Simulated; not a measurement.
**Cost against accuracy in the optics of CeSb**

Settings are changed, step by step, from a base run on CeSb. The cell comes from an older database entry, whose edges can differ from later determinations, mostly by under a per cent.

Program: an electronic-structure code. Level of theory: DFT, PBE, plane-wave PAW, default files, scalar-relativistic, independent-particle optical response without local fields. Results are calculated unless marked as measured.

The database entry behind the starting cell differs from later determinations by our own check (about 0.3 % short), so it need not match the best structure at ambient conditions.

In doubt: a part-filled 4f shell, where there is one, can sit in one of many states, so energies may not be the lowest and differences between runs may mislead.

### 1. Set-up

Symmetry: Fm-3m, No. 225, cubic system. The conventional cell has a = 6.399 Å, b = 6.399 Å, c = 6.399 Å, α = 90.00°, β = 90.00°, γ = 90.00°. Ce has 6 Sb at 3.20 Å nearest. Sb has 6 Ce at 3.20 Å nearest. Farther neighbours are not listed.

As a file:

```cif
data_structure
_symmetry_space_group_name_H-M 'P 1'
_symmetry_Int_Tables_number 1
_cell_length_a 4.5248
_cell_length_b 4.5248
_cell_length_c 4.5248
_cell_angle_alpha 60.000
_cell_angle_beta 60.000
_cell_angle_gamma 60.000
_cell_volume 65.51
loop_
_atom_site_label
_atom_site_type_symbol
_atom_site_fract_x
_atom_site_fract_y
_atom_site_fract_z
_atom_site_occupancy
Ce1 Ce 0.00000 0.00000 0.00000 1
Sb2 Sb 0.50000 0.50000 0.50000 1
```

### 2. Spectrum

With the density converged, the vertical transitions are summed over the zone.

File input.yaml:

```yaml
crystal:
  lattice:
    - [0.0, 3.1995, 3.1995]
    - [3.1995, 0.0, 3.1995]
    - [3.1995, 3.1995, 0.0]
  atoms:
    - { symbol: Ce, position: [0.0, 0.0, 0.0], spin: 1.0 }
    - { symbol: Sb, position: [0.5, 0.5, 0.5] }
magnetization:
  spin_polarized: true
kpoints:
  mp_grid: { grid: [8, 8, 8] }
scf:
  occupations: { method: fermi_dirac, width: 0.1 }
hamiltonian:
  xc: pbe
  pseudopotentials: { kind: paw }
output:
  optics:
    e_range: [0, 30]
    de: 0.05
    sigma: 0.2
    drude_damping: 0.1
    nscf_kmesh: { grid: [11, 11, 11] }
    bands: auto
```

The run is started by

```
dft run input.yaml --threads 2 --pin off --max-ram 5120MiB --backend cpu --events-out ev --progress --plain --runs-dir out
```

Numbers of over 12 decimals in the logs are rounded to 6 here.

The log of the run:

```text
[...]
Crystal: 2 atoms, lattice volume = 65.505 Å³
Basis set: ecut = 420 eV, 1243 PW (Γ)
Bands: 24, of which v1, the nominal top of the filled ones, is band 14 counted from 1 (13 counted from 0)
[...]
Space group: Fm-3m (ITA 225), of the structure as read, at distance tolerance 4.0e-5 Å
[...]
k-points: 29 of 512
[...]
SCF 1 converged in 20 iterations: F = -13062.304186 eV  dr2 = 7.44e-13
[...]
SCF converged after 20 iterations
Magnetization: 0.8404 μB (13.9202 up, 13.0798 down)
[...]
Free energy (F): -13062.304186 eV
[...]
Fermi energy:    10.657139 eV
[...]
(head of the table of spectra)
# intraband_term = drude
# n_periodic_directions = 3
# eps1_interband_at_0(xx yy zz xy xz yz) = 47.849628 47.849628 47.849628 0.000000 0.000000 -0.000000
# eps1_interband_at_0_completed(xx yy zz) = 47.868213 47.868213 47.868213
# k_sum = mesh_cells
# eps2_relative_error = 0.0090
# drude_weight_relative_error = 0.0122
# eps1_interband_at_0_relative_error = 0.0159
# f_sum_interband_n_eff(xx yy zz) = 25.281534 25.281534 25.281534
# f_sum_interband_n_eff_momentum_only(xx yy zz) = 22.493300 22.493300 22.493300
# fermi_ev = 10.657274
# fermi_mp_grid = 11 11 11
# fermi_mp_shift = 0 0 0
# occupation_method = fermi_dirac
# smearing_width_ev = 1e-1
# drude_damping_ev = 1e-1
# drude_plasma_energy_squared_ev2(xx yy zz xy xz yz) = 3.295397 3.295397 3.295397 -0.000000 -0.000000 -0.000000
# drude_plasma_energy_ev(xx yy zz) = 1.815323 1.815323 1.815323
# f_sum_intraband_n_eff(xx yy zz) = 0.156556 0.156556 0.156556
# f_sum_n_eff(xx yy zz) = 25.438090 25.438090 25.438090 of n_electrons = 27.000000
```

Run time: 3.5 min. Hardware: 2 threads of Arm Neoverse N1, shared host; peak memory 1.5 GiB.

This step gave:

```
magnetization                                                : 0.8404 μB
absolute magnetization                                       : 0.9137 μB
site moments                                                 : 0.8088, -0.03347 μB
main peak of the optical conductivity above 1 eV, first axis : 21.10 eV
centre of weight of the strongest loss peak in the window    : 23.46 eV
Drude plasma energy, first axis                              : 1.815 eV
bands summed                                                 : 71
spectra valid up to                                          : 35.92 eV
program's estimate of the k-sum error in Im epsilon          : 0.9 %
electrons in the f-sum                                       : 25.44
```

The Im ε, any direction has structure finer than the step of the table below, so its rows give means over 1 eV, whole bins alone (the curve runs from 0.3 to 30 eV). Peaks (eV: height): 1.4: 20.3, 21.1: 2.80.

Table of Im ε, any direction by photon energy; means over each step:

| photon energy (eV) | Im ε, any direction |
| --- | --- |
| 1 | 14.5 |
| 2 | 15.3 |
| 3 | 10.0 |
| 4 | 10.2 |
| 5 | 10.3 |
| 6 | 6.20 |
| 7 | 4.41 |
| 8 | 1.57 |
| 9 | 0.999 |
| 10 | 1.61 |
| 11 | 1.44 |
| 12 | 0.865 |
| 13 | 0.555 |
| 14 | 0.295 |
| 15 | 0.199 |
| 16 | 0.149 |
| 17 | 0.191 |
| 18 | 0.715 |
| 19 | 0.864 |
| 20 | 1.81 |
| 21 | 2.55 |
| 22 | 1.04 |
| 23 | 0.460 |
| 24 | 0.319 |
| 25 | 0.307 |
| 26 | 0.430 |
| 27 | 0.276 |
| 28 | 0.171 |
| 29 | 0.186 |

### 3. Sum at the mesh points, shifted, 11×11×11

How good is the plain sum over mesh points?

input.yaml: that of step 2 with these lines changed.

```diff
@@ -23,3 +23,4 @@
     drude_damping: 0.1
-    nscf_kmesh: { grid: [11, 11, 11] }
+    nscf_kmesh: { grid: [11, 11, 11], shift: [0.5, 0.5, 0.5] }
+    kdotp_interpolation: "off"
     bands: auto
```

The log of the run:

```text
[...]
Crystal: 2 atoms, lattice volume = 65.505 Å³
Basis set: ecut = 420 eV, 1243 PW (Γ)
Bands: 24, of which v1, the nominal top of the filled ones, is band 14 counted from 1 (13 counted from 0)
[...]
k-points: 29 of 512
[...]
SCF 1 converged in 20 iterations: F = -13062.304186 eV  dr2 = 7.44e-13
[...]
SCF converged after 20 iterations
Magnetization: 0.8404 μB (13.9202 up, 13.0798 down)
[...]
Free energy (F): -13062.304186 eV
[...]
Fermi energy:    10.657139 eV
[...]
(head of the table of spectra)
# intraband_term = drude
# n_periodic_directions = 3
[...]
# eps1_interband_at_0_completed(xx yy zz) = 48.060819 48.060819 48.060819
# k_sum = mesh_points (output.optics.kdotp_interpolation: off)
# f_sum_interband_n_eff(xx yy zz) = 25.290948 25.290948 25.290948
# f_sum_interband_n_eff_momentum_only(xx yy zz) = 22.493870 22.493870 22.493870
# fermi_ev = 10.657206
# fermi_mp_grid = 11 11 11
# fermi_mp_shift = 1 1 1
# occupation_method = fermi_dirac
# smearing_width_ev = 1e-1
# intraband_participation_number = 341.513741 of 1331 mesh points
# intraband_mesh_spread = 0.624479
# drude_damping_ev = 1e-1
[...]
# drude_plasma_energy_ev(xx yy zz) = 1.813376 1.813376 1.813376
# intraband_mesh_error_estimate(xx yy zz lowest highest) = -0.052734 -0.052734 -0.052734 -0.052734 -0.052734
# f_sum_intraband_n_eff(xx yy zz) = 0.156220 0.156220 0.156220
# f_sum_n_eff(xx yy zz) = 25.447177 25.447177 25.447177 of n_electrons = 27.000000
```

Elapsed: 2.7 min, on 2 threads; peak memory 1.5 GiB; 4.6 min of CPU time.

Numbers from this step:

- centre of weight of the strongest loss peak in the window: 23.45 eV
- Drude plasma energy, first axis: 1.813 eV
- spectra valid up to: 36.21 eV
- electrons in the f-sum: 25.45

The sum runs over mesh points 0.15 Å⁻¹ apart with no interpolation, so peaks are partly noise of the mesh, and the Drude plasma energy, a sum over the Fermi surface, isn't converged.

The Im ε has structure finer than the step of the table below, so its rows give means over 1 eV, whole bins alone (the curve runs from 0.3 to 30 eV). Peaks (eV: height): base run 1.4: 20.3, 21.1: 2.80; sum at the mesh points, shifted, 11×11×11 1.4: 20.3, 6.3: 7.47, 21.1: 2.81.

The runs together. Im ε against photon energy; means over each step:

| photon energy (eV) | base run | sum at the mesh points, shifted, 11×11×11 |
| --- | --- | --- |
| 1 | 14.5 | 14.5 |
| 2 | 15.3 | 15.3 |
| 3 | 10.0 | 10.0 |
| 4 | 10.2 | 10.2 |
| 5 | 10.3 | 10.3 |
| 6 | 6.20 | 6.23 |
| 7 | 4.41 | 4.36 |
| 8 | 1.57 | 1.57 |
| 9 | 0.999 | 0.994 |
| 10 | 1.61 | 1.62 |
| 11 | 1.44 | 1.44 |
| 12 | 0.865 | 0.860 |
| 13 | 0.555 | 0.557 |
| 14 | 0.295 | 0.295 |
| 15 | 0.199 | 0.198 |
| 16 | 0.149 | 0.150 |
| 17 | 0.191 | 0.193 |
| 18 | 0.715 | 0.715 |
| 19 | 0.864 | 0.860 |
| 20 | 1.81 | 1.81 |
| 21 | 2.55 | 2.55 |
| 22 | 1.04 | 1.05 |
| 23 | 0.460 | 0.456 |
| 24 | 0.319 | 0.318 |
| 25 | 0.307 | 0.307 |
| 26 | 0.430 | 0.432 |
| 27 | 0.276 | 0.276 |
| 28 | 0.171 | 0.170 |
| 29 | 0.186 | 0.186 |

The Drude plasma energy along the first axis hardly moves (1.815 to 1.813 eV) and the centre of weight of the strongest loss peak hardly moves (23.46 to 23.45 eV), in 79 % of the base run's time.

### 4. Coarser mesh, 7×7×7

The spectrum is a sum over the zone, so the mesh is the first thing to converge.

input.yaml: that of step 3 with these lines changed.

```diff
@@ -23,4 +23,3 @@
     drude_damping: 0.1
-    nscf_kmesh: { grid: [11, 11, 11], shift: [0.5, 0.5, 0.5] }
-    kdotp_interpolation: "off"
+    nscf_kmesh: { grid: [7, 7, 7] }
     bands: auto
```

The log of the run:

```text
[...]
Crystal: 2 atoms, lattice volume = 65.505 Å³
Basis set: ecut = 420 eV, 1243 PW (Γ)
Bands: 24, of which v1, the nominal top of the filled ones, is band 14 counted from 1 (13 counted from 0)
[...]
k-points: 29 of 512
[...]
SCF 1 converged in 20 iterations: F = -13062.304186 eV  dr2 = 7.44e-13
[...]
SCF converged after 20 iterations
Magnetization: 0.8404 μB (13.9202 up, 13.0798 down)
[...]
Free energy (F): -13062.304186 eV
[...]
Fermi energy:    10.657139 eV
[...]
(head of the table of spectra)
# intraband_term = drude
# n_periodic_directions = 3
[...]
# eps1_interband_at_0_completed(xx yy zz) = 47.893651 47.893651 47.893651
# k_sum = mesh_cells
# eps2_relative_error = 0.0055
# drude_weight_relative_error = 0.0148
# eps1_interband_at_0_relative_error = 0.0225
# f_sum_interband_n_eff(xx yy zz) = 24.795638 24.795638 24.795638
# f_sum_interband_n_eff_momentum_only(xx yy zz) = 22.388682 22.388682 22.388682
# fermi_ev = 10.657222
# fermi_mp_grid = 7 7 7
# fermi_mp_shift = 0 0 0
# occupation_method = fermi_dirac
# smearing_width_ev = 1e-1
# drude_damping_ev = 1e-1
[...]
# drude_plasma_energy_ev(xx yy zz) = 1.814057 1.814057 1.814057
# f_sum_intraband_n_eff(xx yy zz) = 0.156338 0.156338 0.156338
# f_sum_n_eff(xx yy zz) = 24.951975 24.951975 24.951975 of n_electrons = 27.000000
```

Wall time 1.8 min (2 threads); peak memory 0.9 GiB.

Read-outs, printed or worked out from the files:

* centre of weight of the strongest loss peak in the window: 23.46 eV
* Drude plasma energy, first axis: 1.814 eV
* bands summed: 68
* spectra valid up to: 33.53 eV
* program's estimate of the k-sum error in Im epsilon: 0.55 %
* electrons in the f-sum: 24.95

The Im ε has structure finer than the step of the table below, so its rows give means over 1 eV, whole bins alone (the curve runs from 0.3 to 30 eV). Peaks (eV: height): base run 1.4: 20.3, 21.1: 2.80; coarser mesh, 7×7×7 1.4: 20.3, 21.1: 2.80.

The runs together. The Im ε by photon energy; means over each step:

| photon energy (eV) | base run | coarser mesh, 7×7×7 |
| --- | --- | --- |
| 1 | 14.5 | 14.5 |
| 2 | 15.3 | 15.3 |
| 3 | 10.0 | 10.0 |
| 4 | 10.2 | 10.2 |
| 5 | 10.3 | 10.3 |
| 6 | 6.20 | 6.19 |
| 7 | 4.41 | 4.41 |
| 8 | 1.57 | 1.57 |
| 9 | 0.999 | 0.999 |
| 10 | 1.61 | 1.61 |
| 11 | 1.44 | 1.44 |
| 12 | 0.865 | 0.865 |
| 13 | 0.555 | 0.555 |
| 14 | 0.295 | 0.295 |
| 15 | 0.199 | 0.199 |
| 16 | 0.149 | 0.149 |
| 17 | 0.191 | 0.191 |
| 18 | 0.715 | 0.715 |
| 19 | 0.864 | 0.863 |
| 20 | 1.81 | 1.81 |
| 21 | 2.55 | 2.55 |
| 22 | 1.04 | 1.04 |
| 23 | 0.460 | 0.460 |
| 24 | 0.319 | 0.318 |
| 25 | 0.307 | 0.307 |
| 26 | 0.430 | 0.430 |
| 27 | 0.276 | 0.276 |
| 28 | 0.171 | 0.171 |
| 29 | 0.186 | 0.186 |

The conductivity's main peak above 1 eV stays at 21.1 eV, the Drude plasma energy along the first axis hardly moves (1.815 to 1.814 eV) and the centre of weight of the strongest loss peak stays at 23.5 eV, in 50 % of the base run's time.

### 5. Bands for a narrow window

The geometry of step 2 again, with the band count changed.

How many empty bands does the window need?

input.yaml: that of step 4 with these lines changed.

```diff
@@ -23,3 +23,3 @@
     drude_damping: 0.1
-    nscf_kmesh: { grid: [7, 7, 7] }
-    bands: auto
+    nscf_kmesh: { grid: [11, 11, 11] }
+    bands: { spectra_wanted_up_to: 5 }
```

The log of the run:

```text
[...]
Crystal: 2 atoms, lattice volume = 65.505 Å³
Basis set: ecut = 420 eV, 1243 PW (Γ)
Bands: 24, of which v1, the nominal top of the filled ones, is band 14 counted from 1 (13 counted from 0)
[...]
k-points: 29 of 512
[...]
SCF 1 converged in 20 iterations: F = -13062.304186 eV  dr2 = 7.44e-13
[...]
SCF converged after 20 iterations
Magnetization: 0.8404 μB (13.9202 up, 13.0798 down)
[...]
Free energy (F): -13062.304186 eV
[...]
Fermi energy:    10.657139 eV
[...]
(head of the table of spectra)
# intraband_term = drude
# n_periodic_directions = 3
[...]
# eps1_interband_at_0_completed(xx yy zz) = 47.853129 47.853129 47.853129
# k_sum = mesh_cells
# eps2_relative_error = 0.0095
# drude_weight_relative_error = 0.0120
# eps1_interband_at_0_relative_error = 0.0174
# f_sum_interband_n_eff(xx yy zz) = 14.915788 14.915788 14.915788
# f_sum_interband_n_eff_momentum_only(xx yy zz) = 18.430838 18.430838 18.430838
# fermi_ev = 10.657278
# fermi_mp_grid = 11 11 11
# fermi_mp_shift = 0 0 0
# occupation_method = fermi_dirac
# smearing_width_ev = 1e-1
# drude_damping_ev = 1e-1
[...]
# drude_plasma_energy_ev(xx yy zz) = 1.815412 1.815412 1.815412
# f_sum_intraband_n_eff(xx yy zz) = 0.156571 0.156571 0.156571
# f_sum_n_eff(xx yy zz) = 15.072359 15.072359 15.072359 of n_electrons = 27.000000
```

It took 1.7 min on 2 threads; peak memory 1.2 GiB; 2.8 min of CPU time.

This step gave:

```
main peak of the optical conductivity above 1 eV, first axis : 5.227 eV
Drude plasma energy, first axis                              : 1.815 eV
bands summed                                                 : 29
spectra valid up to                                          : 7.581 eV
program's estimate of the k-sum error in Im epsilon          : 0.95 %
electrons in the f-sum                                       : 15.07
```

The runs together. Im ε against photon energy; read off at these points:

| photon energy (eV) | base run | bands for a narrow window |
| --- | --- | --- |
| 1.0 | 12.5 | 12.5 |
| 1.4 | 20.1 | 20.1 |
| 2.0 | 16.1 | 16.1 |
| 3.0 | 9.50 | 9.51 |
| 4.0 | 10.1 | 10.1 |
| 5.0 | 10.5 | 10.5 |
| 6.0 | 5.39 | 5.39 |
| 6.4 | 7.04 | 7.04 |
| 7.0 | 4.03 | 4.03 |
| 8.0 | 1.53 | - |
| 9.0 | 0.895 | - |
| 10.0 | 1.81 | - |
| 11.0 | 1.42 | - |
| 12.0 | 0.774 | - |
| 13.0 | 0.554 | - |
| 14.0 | 0.282 | - |
| 15.0 | 0.233 | - |
| 16.0 | 0.154 | - |
| 17.0 | 0.150 | - |
| 18.0 | 0.921 | - |
| 19.0 | 0.888 | - |
| 20.0 | 1.76 | - |
| 21.0 | 2.77 | - |
| 22.0 | 1.00 | - |
| 23.0 | 0.401 | - |
| 24.0 | 0.323 | - |
| 25.0 | 0.253 | - |
| 26.0 | 0.443 | - |
| 27.0 | 0.262 | - |
| 28.0 | 0.146 | - |
| 29.0 | 0.181 | - |
| 30.0 | 0.143 | - |

The Drude plasma energy along the first axis stays at 1.82 eV, in 48 % of the base run's time.

### 6. Volume, +6 %

Deforming the cell changes overlaps and with them gaps and oscillator strengths.

input.yaml, the sections that differ from step 5:

```yaml
crystal:
  lattice:
    - [0.0, 3.2622512253, 3.2622512253]
    - [3.2622512253, 0.0, 3.2622512253]
    - [3.2622512253, 3.2622512253, 0.0]
  atoms:
    - { symbol: Ce, position: [0.0, 0.0, 0.0], spin: 1.0 }
    - { symbol: Sb, position: [0.5, 0.5, 0.5] }
output:
  optics:
    e_range: [0, 30]
    de: 0.05
    sigma: 0.2
    drude_damping: 0.1
    nscf_kmesh: { grid: [11, 11, 11] }
    bands: auto
# magnetization, kpoints, scf, hamiltonian: as in step 5
```

The log of the run:

```text
[...]
Crystal: 2 atoms, lattice volume = 69.436 Å³
Basis set: ecut = 420 eV, 1363 PW (Γ)
Bands: 24, of which v1, the nominal top of the filled ones, is band 14 counted from 1 (13 counted from 0)
[...]
k-points: 29 of 512
[...]
SCF 1 converged in 26 iterations: F = -13062.266733 eV  dr2 = 1.23e-12
[...]
SCF 2 converged in 13 iterations: F = -13062.270361 eV  dr2 = 1.26e-14
[...]
SCF converged after 13 iterations
Magnetization: 0.9016 μB (13.9508 up, 13.0492 down)
[...]
Free energy (F): -13062.270361 eV
[...]
Fermi energy:    9.895692 eV
[...]
(head of the table of spectra)
# intraband_term = drude
# n_periodic_directions = 3
[...]
# eps1_interband_at_0_completed(xx yy zz) = 45.723833 45.723833 45.723833
# k_sum = mesh_cells
# eps2_relative_error = 0.0095
# drude_weight_relative_error = 0.0099
# eps1_interband_at_0_relative_error = 0.0147
# f_sum_interband_n_eff(xx yy zz) = 24.851078 24.851078 24.851078
# f_sum_interband_n_eff_momentum_only(xx yy zz) = 22.548144 22.548144 22.548144
# fermi_ev = 9.895639
# fermi_mp_grid = 11 11 11
# fermi_mp_shift = 0 0 0
# occupation_method = fermi_dirac
# smearing_width_ev = 1e-1
# drude_damping_ev = 1e-1
[...]
# drude_plasma_energy_ev(xx yy zz) = 1.542257 1.542257 1.542257
# f_sum_intraband_n_eff(xx yy zz) = 0.119779 0.119779 0.119779
# f_sum_n_eff(xx yy zz) = 24.970857 24.970857 24.970857 of n_electrons = 27.000000
```

The job ended after 4.7 min (2 threads; peak memory 1.5 GiB).

Read-outs, printed or worked out from the files:

- magnetization: 0.9016 μB
- absolute magnetization: 0.9872 μB
- site moments: 0.8823, -0.03845 μB
- main peak of the optical conductivity above 1 eV, first axis: 20.88 eV
- centre of weight of the strongest loss peak in the window: 13.49 eV
- Drude plasma energy, first axis: 1.542 eV
- bands summed: 71
- spectra valid up to: 34.54 eV
- electrons in the f-sum: 24.97

The atoms keep their fractional positions in the strained cell; they aren't relaxed.

(Part 1 of 2 ends here.)

[Logs are printed without paths, hosts, clocks, repeated set-up lines and the standing remarks that a program may print on its own settings, such as how far it seeks lower states.]

[Hosts, paths, dates, database ids (printed as entryN), source tags and the programs' standing remarks are cut or masked in the printed files.]
